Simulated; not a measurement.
**MgS (F-43m): N_S, q = −1**

How does the lattice of MgS (F-43m) respond to N_S at charge −1, and which states lie at the filling edge? The model is a cell of 32 host atoms with 1 S taken out and 1 N put in.

Program: an electronic-structure code. Level of theory: plane-wave PAW DFT, PBEsol; relaxation and single points of a defect supercell at fixed charge in a uniform background. Results are calculated unless marked as measured.

## 1. The starting structure

The cell holds 32 atoms: 16 Mg, 15 S and 1 N. Its edges and angles: a = 9.789 Å, b = 9.789 Å, c = 9.789 Å, α = 109.5°, β = 109.5°, γ = 109.5°. It derives from MgS (space group F-43m). Nearest the centre at fractional (0.500, 0.500, 0.250): N27 at 0.00 Å, Mg11 at 2.45 Å, Mg10 at 2.45 Å, Mg7 at 2.45 Å, Mg16 at 2.45 Å, S30 at 4.00 Å, S31 at 4.00 Å, S28 at 4.00 Å. The cell carries charge −1.

Screening for the image-charge correction: ε∞ = 4.14, ε0 = 6.69, computed on the host (DFPT, PBEsol).

The cell's shortest repeat is 9.8 Å.

## 2. Relaxation, PBEsol

Each atom starts 0.08 Å or so off its site in a random direction: a symmetric start keeps its symmetry, and would miss off-centre moves and Jahn–Teller distortions. Forces are taken at the zone centre alone. The cell holds 1 electron more than the neutral one, with a uniform background that keeps it neutral on the whole.

Contents of qm1.relax/input.yaml:

```yaml
crystal:
  lattice:
    - [-5.6515324, 5.6515324, -5.6515324]
    - [5.6515324, 5.6515324, 5.6515324]
    - [5.6515324, -5.6515324, -5.6515324]
  atoms:
    - { symbol: Mg, position: [0.0, 0.0, 0.0] }
    - { symbol: Mg, position: [0.0, 0.25, 0.75] }
    - { symbol: Mg, position: [0.0, 0.5, 0.5] }
    - { symbol: Mg, position: [0.0, 0.75, 0.25] }
    - { symbol: Mg, position: [0.25, 0.0, 0.75] }
    - { symbol: Mg, position: [0.25, 0.25, 0.5] }
    - { symbol: Mg, position: [0.25, 0.5, 0.25] }
    - { symbol: Mg, position: [0.25, 0.75, 0.0] }
    - { symbol: Mg, position: [0.5, 0.0, 0.5] }
    - { symbol: Mg, position: [0.5, 0.25, 0.25] }
    - { symbol: Mg, position: [0.5, 0.5, 0.0] }
    - { symbol: Mg, position: [0.5, 0.75, 0.75] }
    - { symbol: Mg, position: [0.75, 0.0, 0.25] }
    - { symbol: Mg, position: [0.75, 0.25, 0.0] }
    - { symbol: Mg, position: [0.75, 0.5, 0.75] }
    - { symbol: Mg, position: [0.75, 0.75, 0.5] }
    - { symbol: S, position: [0.0, 0.0, 0.25] }
    - { symbol: S, position: [0.0, 0.25, 0.0] }
    - { symbol: S, position: [0.0, 0.5, 0.75] }
    - { symbol: S, position: [0.0, 0.75, 0.5] }
    - { symbol: S, position: [0.25, 0.0, 0.0] }
    - { symbol: S, position: [0.25, 0.25, 0.75] }
    - { symbol: S, position: [0.25, 0.5, 0.5] }
    - { symbol: S, position: [0.25, 0.75, 0.25] }
    - { symbol: S, position: [0.5, 0.0, 0.75] }
    - { symbol: S, position: [0.5, 0.25, 0.5] }
    - { symbol: "N", position: [0.5, 0.5, 0.25] }
    - { symbol: S, position: [0.5, 0.75, 0.0] }
    - { symbol: S, position: [0.75, 0.0, 0.5] }
    - { symbol: S, position: [0.75, 0.25, 0.25] }
    - { symbol: S, position: [0.75, 0.5, 0.0] }
    - { symbol: S, position: [0.75, 0.75, 0.75] }
  host:
    repeats: [1, 1, 1]
    atoms:
      - { symbol: Mg, position: [0.0, 0.0, 0.0] }
      - { symbol: Mg, position: [0.0, 0.25, 0.75] }
      # ... 30 more atoms of the perfect host
total_charge: -1
basis:
  ecutwfc: 420
  xc_grid: 2
hamiltonian:
  xc: pbesol
kpoints:
  mp_grid: { grid: [1, 1, 1] }
scf:
  occupations: { method: fixed }
  max_iter: 100
output:
  forces: true
  charged_corrections:
    epsilon: 4.14
    static_epsilon: 6.69
    defect_position: [0.5, 0.5, 0.25]
relax:
  f_tol: 0.01
  max_steps: 80
  random_displacement: { amplitude: 0.08, seed: 4135 }
checkpoint:
  write: "../qm1.relax.run"
  compress: false
  write_wavefunctions: true
  write_every: 100000
```

Command:

```
> dft run input.yaml --threads 4 --pin off --max-ram 13189MiB --backend cpu --events-out ev --progress --plain --runs-dir out
```

Numbers of over 12 decimals in the logs are rounded to 6 here.

Log:

```text
[... repeated set-up lines and file paths are left out, and long positions are rounded to six places ...]
Engine: dft, aarch64-unknown-linux-gnu
Pseudopotentials: kind: paw
Pseudopotential: Mg, paw, valence charge 10, recommended cutoff 420 eV (normal), Mg.paw
Pseudopotential: S, paw, valence charge 6, recommended cutoff 420 eV (normal), S.paw
Pseudopotential: N, paw, valence charge 5, recommended cutoff 420 eV (normal), N.paw
Functional definition: PBEsol
  exchange = pbesol_x
  correlation = pbesol_c
Crystal: 32 atoms, lattice volume = 722.036 Å³
Basis set: ecut = 420 eV, 14171 PW (Γ), exchange–correlation on 144×144×144 points (8 copies of the dense FFT grid, shifted against one another)
Bands: 160, of which v1, the nominal top of the filled ones, is band 128 counted from 1 (127 counted from 0)
Symmetry: 1 space group operations
k-points: 1
Non-local potential: Mg, projectors of the file, l = 0: 3, l = 1: 2, l = 2: 1
Non-local potential: S, projectors of the file, l = 0: 2, l = 1: 2, l = 2: 2
Non-local potential: N, projectors of the file, l = 0: 2, l = 1: 2, l = 2: 1
PAW form: soft (Blöchl's): semilocal exchange-correlation on the pseudo side does not see the compensation charge
PAW frozen core: Mg, regenerated for the run's functional, and the local potential with it (the file was generated under x = pbe(κ = 0.804, μ = 0.219515), c = pbe(β = 0.066725))
PAW frozen core: S, regenerated for the run's functional, and the local potential with it (the file was generated under x = pbe(κ = 0.804, μ = 0.219515), c = pbe(β = 0.066725))
PAW frozen core: N, regenerated for the run's functional, and the local potential with it (the file was generated under x = pbe(κ = 0.804, μ = 0.219515), c = pbe(β = 0.066725))
PAW one-centre angular grid: Mg, 110 points (default); XC on 64 Gauss nodes
PAW one-centre angular grid: S, 110 points (default); XC on 64 Gauss nodes
PAW one-centre angular grid: N, 110 points (default); XC on 64 Gauss nodes
Initial density: superposition of atomic densities (neutral atoms scaled as one to the charged cell's electrons: chi_scale 0, normalization atom), corrected by the library's trained network
Initial wavefunctions: pseudopotential atomic-orbital guess
Functional: x = pbesol(κ = 0.804, μ = 0.123457), c = pbesol(β = 0.046)
SCF iter   1: F=—  HF=-44279.120300 eV  |F-HF|=—  |Δ(HF+E_count)|=         —  Δρ=9.81e-3  dr2=1.01e0  ethr=1.77e-3  ⟨swp⟩=5.0  Hψ=457  notcnv=0  defer=30
preconditioner: auto → Resta (q_TF=auto, 2.295 Å⁻¹)  ε∞=3.6  [insulator: Δε(μ)=1.588 eV  Ē_g=9.633 eV  n_scr=140 (ndim 8)  ℏωp=15.6 eV  f_vac=0.020  ε∞_Penn≈3.6]
SCF iter   2: F=—  HF=-44278.843646 eV  |F-HF|=—  |Δ(HF+E_count)|=   2.77e-1  Δρ=6.27e-3  dr2=3.04e-1  ethr=3.93e-4  ⟨swp⟩=2.0  Hψ=222  notcnv=0  defer=30
SCF iter   3: F=—  HF=-44278.779163 eV  |F-HF|=—  |Δ(HF+E_count)|=   6.45e-2  Δρ=2.94e-3  dr2=1.58e-1  ethr=1.19e-4  ⟨swp⟩=2.0  Hψ=222  notcnv=0  defer=30
SCF iter   4: F=—  HF=-44278.741816 eV  |F-HF|=—  |Δ(HF+E_count)|=   3.73e-2  Δρ=8.58e-4  dr2=8.14e-3  ethr=6.16e-5  ⟨swp⟩=2.0  Hψ=183  notcnv=0  defer=30
SCF iter   5: F=—  HF=-44278.740829 eV  |F-HF|=—  |Δ(HF+E_count)|=   9.86e-4  Δρ=2.39e-4  dr2=4.72e-4  ethr=3.18e-6  ⟨swp⟩=2.0  Hψ=222  notcnv=0  defer=30
SCF iter   6: F=—  HF=-44278.741478 eV  |F-HF|=—  |Δ(HF+E_count)|=   6.48e-4  Δρ=5.56e-5  dr2=3.20e-5  ethr=1.84e-7  ⟨swp⟩=2.0  Hψ=181  notcnv=0  defer=30
SCF iter   7: F=-44278.741492 eV  HF=-44278.741491 eV  |F-HF|=1.27e-6  |Δ(HF+E_count)|=   1.30e-5  Δρ=1.38e-5  dr2=1.50e-6  ethr=9.77e-10  ⟨swp⟩=3.0  Hψ=598  notcnv=0
SCF 1 converged in 7 iterations: F = -44278.741492 eV  dr2 = 1.50e-6
  greatest PAW one-centre occupation: 1.000 electrons in one spin orbital (limit 2), on the Mg atom at site 8 (counted from 0), in its partial waves of l = 0
relax step   1: F+E_penalty+E_count = -44278.74149180 eV  Δ(F+E_penalty+E_count) = +0.000e0 eV  max|allowed force component| = 2.025e0 eV/Å  Δτ_max = 0.0000 Å  (7 SCF iters, dr2 threshold 2.50e-6 eV, accepted)
[... the SCF cycles and remarks between the steps are left out from here to the last step ...]
relax step   2: F+E_penalty+E_count = -44280.75123607 eV  Δ(F+E_penalty+E_count) = -2.010e0 eV  max|allowed force component| = 1.333e0 eV/Å  Δτ_max = 0.1989 Å  (6 SCF iters, dr2 threshold 1.00e-4 eV, accepted)
relax step   3: F+E_penalty+E_count = -44281.65876379 eV  Δ(F+E_penalty+E_count) = -9.075e-1 eV  max|allowed force component| = 5.501e-1 eV/Å  Δτ_max = 0.1662 Å  (6 SCF iters, dr2 threshold 1.00e-4 eV, accepted)
relax step   4: F+E_penalty+E_count = -44281.80203539 eV  Δ(F+E_penalty+E_count) = -1.433e-1 eV  max|allowed force component| = 3.009e-1 eV/Å  Δτ_max = 0.1343 Å  (5 SCF iters, dr2 threshold 5.15e-5 eV, accepted)
relax step   5: F+E_penalty+E_count = -44281.84020999 eV  Δ(F+E_penalty+E_count) = -3.817e-2 eV  max|allowed force component| = 1.487e-2 eV/Å  Δτ_max = 0.0397 Å  (5 SCF iters, dr2 threshold 1.54e-5 eV, accepted)
relax step   6: F+E_penalty+E_count = -44281.84021048 eV  Δ(F+E_penalty+E_count) = -4.913e-7 eV  max|allowed force component| = 1.487e-2 eV/Å  Δτ_max = 0.0000 Å  (4 SCF iters, accepted)
SCF iter   1: F=—  HF=-44281.839845 eV  |F-HF|=—  |Δ(HF+E_count)|=         —  Δρ=1.22e-4  dr2=1.07e-4  ethr=5.71e-7  ⟨swp⟩=5.0  Hψ=276  notcnv=0  defer=29
SCF iter   2: F=—  HF=-44281.839829 eV  |F-HF|=—  |Δ(HF+E_count)|=   1.60e-5  Δρ=5.54e-5  dr2=1.77e-5  ethr=4.19e-8  ⟨swp⟩=2.0  Hψ=223  notcnv=0  defer=29
SCF iter   3: F=—  HF=-44281.840321 eV  |F-HF|=—  |Δ(HF+E_count)|=   4.91e-4  Δρ=2.89e-5  dr2=4.15e-6  ethr=6.92e-9  ⟨swp⟩=2.0  Hψ=184  notcnv=0  defer=28
SCF iter   4: F=—  HF=-44281.840322 eV  |F-HF|=—  |Δ(HF+E_count)|=   6.98e-7  Δρ=6.46e-6  dr2=3.12e-7  ethr=1.62e-9  ⟨swp⟩=2.0  Hψ=181  notcnv=0  defer=28
SCF iter   5: F=-44281.840322 eV  HF=-44281.840322 eV  |F-HF|=2.26e-9  |Δ(HF+E_count)|=   7.54e-8  Δρ=9.73e-7  dr2=1.37e-8  ethr=3.91e-11  ⟨swp⟩=4.0  Hψ=483  notcnv=0
SCF 7 converged in 5 iterations: F = -44281.840322 eV  dr2 = 1.37e-8
relax step   7: F+E_penalty+E_count = -44281.84032161 eV  Δ(F+E_penalty+E_count) = -1.111e-4 eV  max|allowed force component| = 7.829e-4 eV/Å  Δτ_max = 0.0021 Å  (5 SCF iters, accepted)
NSCF: frozen V_eff on 1 k-points
the band table was solved once a step of the walk had ended and its energy, with any forces and stress, was formed, with the checks that follow a solve (769 applications of the Hamiltonian). They found nothing against the state; [...]
SCF converged after 5 iterations
Free energy (F): -44281.840322 eV
Harris-Foulkes:  -44281.840322 eV  (|F-HF|=2.26e-9)
Internal energy: -44281.840322 eV  (E = F + TS)
E sigma→0 (E₀):  -44281.840322 eV
Fermi energy:    3.383390 eV
--- Per-component energies (eV) ---
  E_band       = -5916.794951
  E_kinetic    = 2966.256040
  E_local      = -30451.419987  (includes V_loc(G=0)·N_el)
  E_nonlocal   = 2007.779438
  E_hartree    = 11041.795661
  E_xc         = -1976.658607
  E_vxc        = -2003.184008  (∫ρ·V_xc dr)
  E_paw        = -13384.346339  (= ΣΔE_a)
  E_vpaw       = -519.816902  (= ΣTr[D̂ρ^β])
  E_aug_tail   = 0.000073  (compensation charges beyond the density's cutoff)
  E_ewald      = -14487.145736
  E_core_change = 1.899135  (= ΣΔE_core)
  E_smearing   = -0.000000  (= −TS)
  E_closure    = -0.000000  (closes the sum)
  E_deformation_potential = -10.363241  (in the stress; not in F)
  Σ components = -44281.840322   (vs F -44281.840322, Δ=0.00e0)
--- Forces (eV/Å), atoms counted from 1 ---
  atom   1  Mg    -0.00014755    -0.00018197    -0.00006816
  atom   2  Mg     0.00025881     0.00020100    -0.00000271
  atom   3  Mg     0.00018849    -0.00033634    -0.00002775
  atom   4  Mg     0.00011895     0.00002338     0.00021297
  atom   5  Mg     0.00001786     0.00007210    -0.00039419
  atom   6  Mg    -0.00036961     0.00033960     0.00020097
  atom   7  Mg     0.00067610    -0.00042841     0.00011883
  atom   8  Mg    -0.00000498     0.00006147     0.00022495
  atom   9  Mg     0.00010036    -0.00019671    -0.00015924
  atom  10  Mg    -0.00022655    -0.00060469    -0.00078276
  atom  11  Mg    -0.00051948     0.00033486     0.00056268
  atom  12  Mg     0.00002565     0.00017017     0.00008235
  atom  13  Mg    -0.00015932     0.00001466    -0.00012397
  atom  14  Mg     0.00003397    -0.00006084     0.00023830
  atom  15  Mg    -0.00015217     0.00009914     0.00005791
  atom  16  Mg     0.00045243     0.00068286    -0.00048193
  atom  17  S     -0.00025735    -0.00005018    -0.00002026
  atom  18  S      0.00001344     0.00039167    -0.00009216
  atom  19  S     -0.00028295     0.00001426    -0.00015296
  atom  20  S      0.00009013    -0.00006447     0.00007009
  atom  21  S      0.00023448     0.00035296     0.00033390
  atom  22  S      0.00020060     0.00005087    -0.00005635
  atom  23  S     -0.00030625    -0.00001568     0.00021141
  atom  24  S     -0.00013927    -0.00014390    -0.00021825
  atom  25  S     -0.00011064     0.00002783    -0.00031321
  atom  26  S     -0.00002032     0.00010911     0.00046279
  atom  27  N     -0.00021481    -0.00004281     0.00002084
  atom  28  S      0.00006603    -0.00046072    -0.00017371
  atom  29  S     -0.00028608     0.00001670    -0.00021005
  atom  30  S      0.00039825    -0.00002208     0.00012690
  atom  31  S      0.00051522    -0.00042352    -0.00004691
  atom  32  S     -0.00019638     0.00006625     0.00040273
  max |Σ_I F_I| component: 3.41e-6 eV/Å
--- Charged-cell corrections in eV (Makov–Payne, q = -1.000 e, ε = 6.690) ---
  F (periodic)     = -44281.840322  (uncorrected; the corrections below are reported, never added to it)
  E_corr1          = +0.346505  (monopole, q²α_M/2εL)
  F Makov-Payne    = -44281.493817  (F + E_corr1; no measured alignment; for a localised charge, not one spread in a band: unchecked)
  no potential alignment in this run, which stands beside a crystal: run the host's input off dft write-host-input, and read the two finished runs by dft place-levels (neither reads a slab, a wire or a sheet, whose cell leaves a vacuum)
--- Band table (eV) ---
  k-point 0: bands = ["-70.5687", "-70.5687", "-70.5686", "-70.5686", [... 152 left out ...] "9.8652", "9.8652", "9.8653", "10.5776"]
--- Relaxed structure (7 steps of the walk, 7 accepted, 0 SCFs on fresh bases) ---
  F+E_penalty+E_count = -44281.84032161 eV   max|allowed force component| = 7.829e-4 eV/Å
  atoms:
    - { symbol: Mg, position: [-0.000812, -0.002184, -0.004488] }
    - { symbol: Mg, position: [-0.000847, 0.244497, 0.748768] }
    - { symbol: Mg, position: [0.001409, 0.498920, 0.496585] }
    - { symbol: Mg, position: [0.001401, 0.745628, 0.249891] }
    - { symbol: Mg, position: [0.245846, -0.002208, 0.748768] }
    - { symbol: Mg, position: [0.253592, 0.252232, 0.504335] }
    - { symbol: Mg, position: [0.293094, 0.498909, 0.249872] }
    - { symbol: Mg, position: [0.253585, 0.753310, 0.003178] }
    - { symbol: Mg, position: [0.500270, 4.0125538882420904e-5, 0.496585] }
    - { symbol: Mg, position: [0.500278, 0.291738, 0.249875] }
    - { symbol: Mg, position: [0.500304, 0.498933, 0.042724] }
    - { symbol: Mg, position: [0.500294, 0.745643, 0.751008] }
    - { symbol: Mg, position: [0.746992, 4.330333012206311e-5, 0.249900] }
    - { symbol: Mg, position: [0.754682, 0.252202, 0.003171] }
    - { symbol: Mg, position: [0.747000, 0.498927, 0.751006] }
    - { symbol: Mg, position: [0.707447, 0.706091, 0.457075] }
    - { symbol: S, position: [0.000298, -0.001060, 0.249923] }
    - { symbol: S, position: [0.008288, 0.254673, 0.005653] }
    - { symbol: S, position: [0.000284, 0.498915, 0.749880] }
    - { symbol: S, position: [-0.007750, 0.746660, 0.497630] }
    - { symbol: S, position: [0.256053, 0.006919, 0.005662] }
    - { symbol: S, position: [0.256049, 0.254689, 0.757926] }
    - { symbol: S, position: [0.252550, 0.498932, 0.494132] }
    - { symbol: S, position: [0.252528, 0.743149, 0.249882] }
    - { symbol: S, position: [0.500258, -0.001079, 0.749875] }
    - { symbol: S, position: [0.500289, 0.251182, 0.494129] }
    - { symbol: N, position: [0.500280, 0.498920, 0.249888] }
    - { symbol: S, position: [0.500303, 0.743161, 0.002139] }
    - { symbol: S, position: [0.748015, -0.009102, 0.497639] }
    - { symbol: S, position: [0.744518, 0.251167, 0.249882] }
    - { symbol: S, position: [0.744528, 0.498919, 0.002131] }
    - { symbol: S, position: [0.748053, 0.746688, 0.741899] }
```

It took 11 s on 4 threads of Arm Neoverse V2, shared host; peak memory 0.77 GiB.

Relaxation path:

```csv
step,energy less that of the first step (eV),largest force component (eV/Å)
1,0.0000,2.0254
2,-2.0097,1.3332
3,-2.9173,0.5501
4,-3.0605,0.3009
5,-3.0987,0.0149
6,-3.0987,0.0149
7,-3.0988,0.0008
```

The atoms that moved most (Å, from the sites as typed, ahead of the random displacement, the mean shift of all atoms taken out):

```csv
atom,dx,dy,dz,length
Mg16,-0.242,-0.242,0.242,0.419
Mg10,0.242,0.242,0.242,0.419
Mg11,0.242,-0.242,-0.242,0.419
Mg7,-0.242,0.242,-0.242,0.419
S20,0.020,-0.045,0.045,0.067
S22,0.045,0.020,-0.045,0.067
S23,-0.045,0.045,0.020,0.067
S26,-0.020,0.045,0.045,0.067
```

The relaxed structure:

```xyz
32
Lattice="-5.6515 5.6515 -5.6515 5.6515 5.6515 5.6515 5.6515 -5.6515 -5.6515" Properties=species:S:1:pos:R:3 pbc="T T T"
Mg   -0.0331    0.0084    0.0176
Mg    5.6183   -2.8547   -2.8451
Mg    5.6182    0.0212    0.0052
Mg    5.6183    2.8096    2.7938
Mg    2.8298   -2.8548   -5.6336
Mg    2.8426    0.0084   -2.8580
Mg    2.5753    3.0639   -0.2490
Mg    2.8422    5.6725    2.8063
Mg   -0.0206    0.0211   -5.6335
Mg    0.2336    3.0639   -2.5907
Mg    0.2337    5.4058   -0.2492
Mg    5.6309    2.7971   -2.8578
Mg   -2.8091    2.8096   -5.6337
Mg   -2.8219    5.6725   -2.8577
Mg    2.8423    2.7971   -5.6463
Mg    2.5755    5.4055   -2.5908
S     1.4048   -1.4168   -1.4201
S     1.4244    1.4542    1.3605
S     7.0560   -1.4167   -1.4199
S     7.0759    1.3636    1.4512
S    -1.3760    1.4542   -1.4400
S     4.2758   -1.3970   -4.2911
S     4.1850    1.4544   -1.4002
S     4.1850    4.2149    1.3605
S     1.4046   -1.4168   -7.0713
S     1.3847    1.4544   -4.2004
N     1.4046    4.2348   -1.4199
S     1.3846    7.0154    1.3604
S    -1.4665    1.3636   -7.0913
S    -1.3760    4.2149   -4.2004
S    -1.3760    7.0153   -1.4001
S     4.1851    4.2547   -4.2006
```

The largest force component ends at 0.0008 eV/Å, within the tolerance of 0.01 eV/Å. The energy fell by 3.10 eV, counted from the randomly displaced start.

Neighbours of N27 at the end:

```csv
atom,distance (Å)
Mg16,2.028
Mg7,2.028
Mg11,2.028
Mg10,2.028
S22,3.932
S20,3.932
S23,3.932
S29,3.932
S26,3.932
S24,3.932
S28,3.932
S18,3.932
S30,3.932
S21,3.932
S31,3.932
S32,3.932
```

(Continued in part 2 of 2.)

[Logs are printed without paths, hosts, clocks, repeated set-up lines and the standing remarks that a program may print on its own settings, such as how far it seeks lower states.]

[Hosts, paths, dates, database ids (printed as entryN), source tags and the programs' standing remarks are cut or masked in the printed files.]

[A defect's name tells the site on which it was built; relaxed atoms can leave that site.]

[For some hosts the program warned that the k-mesh of the response run may be too coarse for force constants and the static dielectric constant; such warnings are not shown here.]
